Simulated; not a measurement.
# CaHBr (layers cut from the bulk crystal): band gap by G0W0 on PBEsol, part 3 of 3

How far does one-shot GW move the PBEsol gap of CaHBr (layers cut from the bulk crystal)?

PBEsol, then G0W0 on it, plane waves, PAW. Known limits of the many-body steps: finite bands, screening cutoff and k mesh; no spin-orbit coupling in G0W0; screening cutoff under 40 eV in some runs.

So far. Step 3 (Bands along the symmetry lines): Over mesh and path the gap is 3.914 eV, from k = (0.000, 0.167, 0.000) to k = Γ. The least direct gap found is 3.992 eV, at k = Γ. Step 4 (The quasiparticle correction): Over all 10 irreducible mesh points the G0W0 gap is 6.588 eV, from k = (0.000, 0.167, 0.000) to k = Γ. The PBEsol gap of this run on the mesh is 3.914 eV. The two states that bound the G0W0 gap lie that far apart at the start, so the correction of the gap is 6.588 − 3.914 = +2.674 eV.

## 5. Spin-orbit coupling

This run has two-component orbitals with spin-orbit coupling.

This step: DFT, PBEsol with spin-orbit coupling, plane waves, PAW; PAW set soft_1.

Input file input.yaml:

```yaml
crystal:
  lattice:
    - [3.7578415835, 0.0, 0.0]
    - [0.0, 3.7578415835, 0.0]
    - [0.0, 0.0, 48.5]
  atoms:
    - { symbol: Br, position: [0.0, 0.5, 0.3695835134] }
    - { symbol: Ca, position: [0.5, 0.0, 0.3970131459] }
    - { symbol: H, position: [0.5, 0.5, 0.4230615292] }
    - { symbol: H, position: [0.0, 0.0, 0.4230615292] }
    - { symbol: Ca, position: [0.0, 0.5, 0.4491791566] }
    - { symbol: Br, position: [0.5, 0.0, 0.4750535833] }
    - { symbol: Br, position: [0.0, 0.5, 0.5249464167] }
    - { symbol: Ca, position: [0.5, 0.0, 0.5508208434] }
    - { symbol: H, position: [0.5, 0.5, 0.5769384708] }
    - { symbol: H, position: [0.0, 0.0, 0.5769384708] }
    - { symbol: Ca, position: [0.0, 0.5, 0.6029868541] }
    - { symbol: Br, position: [0.5, 0.0, 0.6304164866] }
  periodic: [true, true, false]
kpoints:
  mp_grid: { grid: [6, 6, 1] }
  band_path:
    path:
      - [0.0, 0.0, 0.0]
      - [0.5, 0.0, 0.0]
      - [0.5, 0.5, 0.0]
      - [0.0, 0.5, 0.0]
      - [0.0, 0.1666666667, 0.0]
    npoints: 1
hamiltonian:
  xc: pbesol
  pseudopotentials: { kind: paw_fr, paw: { folder: soft_1 }, xc_functional: pbe }
scf:
  occupations: { method: fixed }
  n_extra_bands: 16
magnetization:
  noncollinear: true
  spin_orbit: true
output:
  eigenvalues: true
  forces: true
  stress: true
  write_density: true
  write_potential: true
  elf: true
  volumetric_format: npy
```

Started as:

```bash
$ dft run input.yaml --threads 2 --pin off --max-ram 92160MiB --backend cuda --events-out ev --progress --plain --runs-dir out --devices 1 --max-vram 13GiB
```

Numbers of over 12 decimals in the logs are rounded to 6 here.

The log of the run:

```text
[...]
GPUs: using 1 of 1 available (devices: 1).
[...]
non-collinear run that drives no moment, with spin-orbit: no starting moment large enough to seed its density (crystal.atoms[].spin), no starting occupations that ask for one, no magnetisation constraint and no magnetic field, so the semilocal B_xc is pinned to zero
[...]
GPU FFT provider: cuFFT
GPU libraries: cuBLAS 13.8.2, cuFFT 12.4.0, cuSOLVER 12.3.4
Crystal: 12 atoms, lattice volume = 684.887 Å³
Basis set: ecut = 420 eV, 13363 PW (Γ), exchange–correlation on 54×54×720 points (8 copies of the dense FFT grid, shifted against one another)
Bands: 88, of which v1, the nominal top of the filled ones, is band 72 counted from 1 (71 counted from 0)
Symmetry: 16 space group operations + 16 with time reversal
[...]
k-points: 10 of 36
Projection manifold: j_resolved (fully-relativistic pseudo-atomic orbitals)
[...]
GPU buffer pool allocated for 262440 grid points (all kernels)
[...]
SCF iter   1: F=—  HF=-18203.871880 eV  |F-HF|=—  |Δ(HF+E_count)|=         —  Δρ=2.51e-2  dr2=8.41e0  dr2_m=0.00e0 (ungated)  ethr=3.10e-3  |M|=0.00e0 ∫|m|=0.00e0 μB  |m|>n=0.0e0 m-floor=0.0e0 τ_xc=0.0e0  β_m=0.30  ⟨swp⟩=14.5  Hψ=3042  notcnv=0  defer=142
[...]
spin=Noncollinear: Resta preconditioning applied to the charge; magnetization (m_x, m_y, m_z) channels mix plain (no charge-response kernel on spin).
[...]
site 11: m = (+0.0000, +0.0000, +0.0000) μB, |m| = 0.0000 μB  (R = 1.23 Å)
Free energy (F): -18201.366311 eV
[...]
Internal energy: -18201.366311 eV  (E = F + TS)
E sigma→0 (E₀):  -18201.366311 eV
Fermi energy:    -6.706605 eV
[...]
--- Forces (eV/Å), atoms counted from 1 ---
  atom   1  Br     0.00000000     0.00000000    -0.07104697
  atom   2  Ca     0.00000000     0.00000000    -0.06541990
  atom   3  H      0.00000000     0.00000000    -0.00419368
  atom   4  H      0.00000000     0.00000000    -0.00419368
  atom   5  Ca     0.00000000     0.00000000    -0.03114720
  atom   6  Br     0.00000000     0.00000000     0.00803096
  atom   7  Br     0.00000000     0.00000000    -0.00803096
  atom   8  Ca     0.00000000     0.00000000     0.03114720
  atom   9  H      0.00000000     0.00000000     0.00419368
  atom  10  H      0.00000000     0.00000000     0.00419368
  atom  11  Ca     0.00000000     0.00000000     0.06541990
  atom  12  Br     0.00000000     0.00000000     0.07104697
  max |Σ_I F_I| component: 2.02e-28 eV/Å
--- 2D stress c σ (N/m, compression-positive) ---
        2.752315       0.000000       0.000000
        0.000000       2.752315       0.000000
        0.000000       0.000000       0.000000
  P = ½ c Tr σ = 2.7523 N/m
--- Band table (eV; the first three rows and the last of 10) ---
  k-point 0: bands = [... 68 lower, -6.8534, -6.8534, -6.7638, -6.7638, -2.8214, -2.8214, -2.7070, -2.7070, ... 12 higher]
  k-point 1: bands = [... 68 lower, -6.8174, -6.8174, -6.7066, -6.7066, -2.3986, -2.3986, -2.3019, -2.3019, ... 12 higher]
  k-point 2: bands = [... 68 lower, -6.9219, -6.9219, -6.8553, -6.8553, -2.3010, -2.3010, -2.0274, -2.0274, ... 12 higher]
  k-point 9: bands = [... 68 lower, -7.6800, -7.6800, -7.6800, -7.6800, -2.4684, -2.4684, -2.4684, -2.4684, ... 12 higher]
  ° read free of the cell's end (the report's vacuum.weakly_bound_levels)
[key lines of the parts left out:]
SCF converged after 10 iterations
Magnetization: |M| = 0.0000 μB,  M = (+0.0000, +0.0000, +0.0000) μB
```

Wall time 15 s (1 × NVIDIA H100 80GB HBM3 (shared by 6 runs) with 2 threads of AMD EPYC 7R13 (Zen 3), shared host); peak memory 1.7 GiB; 15 s of CPU time.

Numbers from this step:

- gap: 3.885 eV
- valence top at: k = (0.000, 0.167, 0.000)
- conduction bottom at: Γ
- least direct gap: 3.942 eV
- cell height: 48.5 Å
- thickness between outer atoms: 12.65 Å
- ionisation potential (top face): 6.707 eV
- electron affinity (top face): 2.821 eV

Over mesh and listed points the gap is 3.885 eV, from k = (0.000, 0.167, 0.000) to k = Γ. The least direct gap found is 3.942 eV, at k = Γ. PBEsol+SOC against PBEsol: 3.885 − 3.914 = −0.029 eV, with the same mesh, set of files (read in its fully relativistic form for the spin-orbit run) and cutoff, and both edges at the same k points. The spin-orbit run sees mesh and listed points alone, so its gap is an upper bound: the coupling can move an edge off these points, and the change over the zone, its sign included where it is small, is not known.

## 6. Side by side

Each gap is the least one over the points named; times are wall times on shared hosts, not benchmarks. A G0W0 time includes the run's own self-consistent start. Runs with listed points see these and the mesh alone, so an edge that moves elsewhere is missed. Rows marked * are further runs, not shown as steps, whose inputs differ from the G0W0 step on the same start in the columns given; solver thresholds can differ too.

| level | mesh | files, cutoff | bands summed, screening | points | gap (eV) | valence top | conduction bottom | least direct gap (eV) | time |
| --- | --- | --- | --- | --- | --- | --- | --- | --- | --- |
| PBEsol | 6×6×1 | soft_1 PAW, 420 eV | - | mesh and path | 3.914 | (0.000, 0.167, 0.000) | Γ | 3.992 | 10 s |
| PBEsol+SOC | 6×6×1 | soft_1 PAW, 420 eV | - | mesh and listed points | 3.885 | (0.000, 0.167, 0.000) | Γ | 3.942 | 15 s |
| G0W0@PBEsol* | 6×6×1 | soft_1 PAW, 420 eV | 371, 36 eV | all 10 irreducible mesh points | 6.511 | (0.000, 0.167, 0.000) | (-0.500, -0.500, 0.000) | 6.596 | 40 s |
| G0W0@PBEsol | 6×6×1 | soft_1 PAW, 420 eV | 850, 65 eV | all 10 irreducible mesh points | 6.588 | (0.000, 0.167, 0.000) | Γ | 6.651 | 75 s |

## 7. Summary of results

* PBEsol gap over mesh and path: 3.914 eV, from k = (0.000, 0.167, 0.000) to k = Γ
* G0W0@PBEsol gap over all 10 irreducible mesh points: 6.588 eV, from k = (0.000, 0.167, 0.000) to k = Γ
* PBEsol+SOC gap over mesh and listed points: 3.885 eV
* GW settings: 6×6×1 mesh, 814 empty bands, screening to 65 eV, PAW set soft_1 files
* known limits: finite bands, screening cutoff and k mesh; no spin-orbit coupling in G0W0; screening cutoff under 40 eV in some runs

What this shows: Over all 10 irreducible mesh points the G0W0 gap is 6.588 eV, from k = (0.000, 0.167, 0.000) to k = Γ. The PBEsol gap of this run on the mesh is 3.914 eV. The two states that bound the G0W0 gap lie that far apart at the start, so the correction of the gap is 6.588 − 3.914 = +2.674 eV. The valence state moves by −7.842 − (−6.737) = −1.105 eV and the conduction state by −1.254 − (−2.823) = +1.569 eV, on the run's own scale; how far single levels stand from their limit in bands is not shown. Both edges that PBEsol shows over mesh and path lie at k points where levels were corrected. Levels at other points were not corrected, so a lower G0W0 gap elsewhere in the zone is not ruled out. From 371 bands and 36 eV to 850 bands and 65 eV the gap moves by 6.588 − 6.511 = +0.077 eV; bands and screening cutoff rise together, so their parts are not told apart. The states that bound the gap change along the series, so no limit is drawn and it is not known. PBEsol+SOC against PBEsol: 3.885 − 3.914 = −0.029 eV, with the same mesh, set of files (read in its fully relativistic form for the spin-orbit run) and cutoff, and both edges at the same k points. The spin-orbit run sees mesh and listed points alone, so its gap is an upper bound: the coupling can move an edge off these points, and the change over the zone, its sign included where it is small, is not known. What spin-orbit coupling does to the G0W0 levels was not computed, so no sum with the G0W0 gap is formed. For the G0W0 step: the program's warnings for this run: eigensolver not converged. The G0W0 runs are scalar-relativistic. No pair of G0W0 runs that differ in the mesh alone is shown (6×6×1 is a supercell whose nearest images lie 23 Å apart), so the error from the mesh is not known here. G0W0 is shown with one set of atomic data (soft_1 PAW), so the error from the files is not known here. A screening cutoff under 40 eV is crude: G0W0@PBEsol with 371 bands at 36 eV.

[Paths, hosts, dates, memory and timing lines, banners, echoed tables and standing remarks are left out of the program output.]

[Logs are printed without paths, hosts, clocks, repeated set-up lines and the standing remarks that a program may print on its own settings, such as how far it seeks lower states.]

[Runs of the session that timed out or met a known fault of the program may be left out.]

[Cells called generated may have been cut or substituted from an entry of the Crystallography Open Database or the Materials Project.]

[Hosts, paths, dates, database ids (printed as entryN), source tags and the programs' standing remarks are cut or masked in the printed files.]
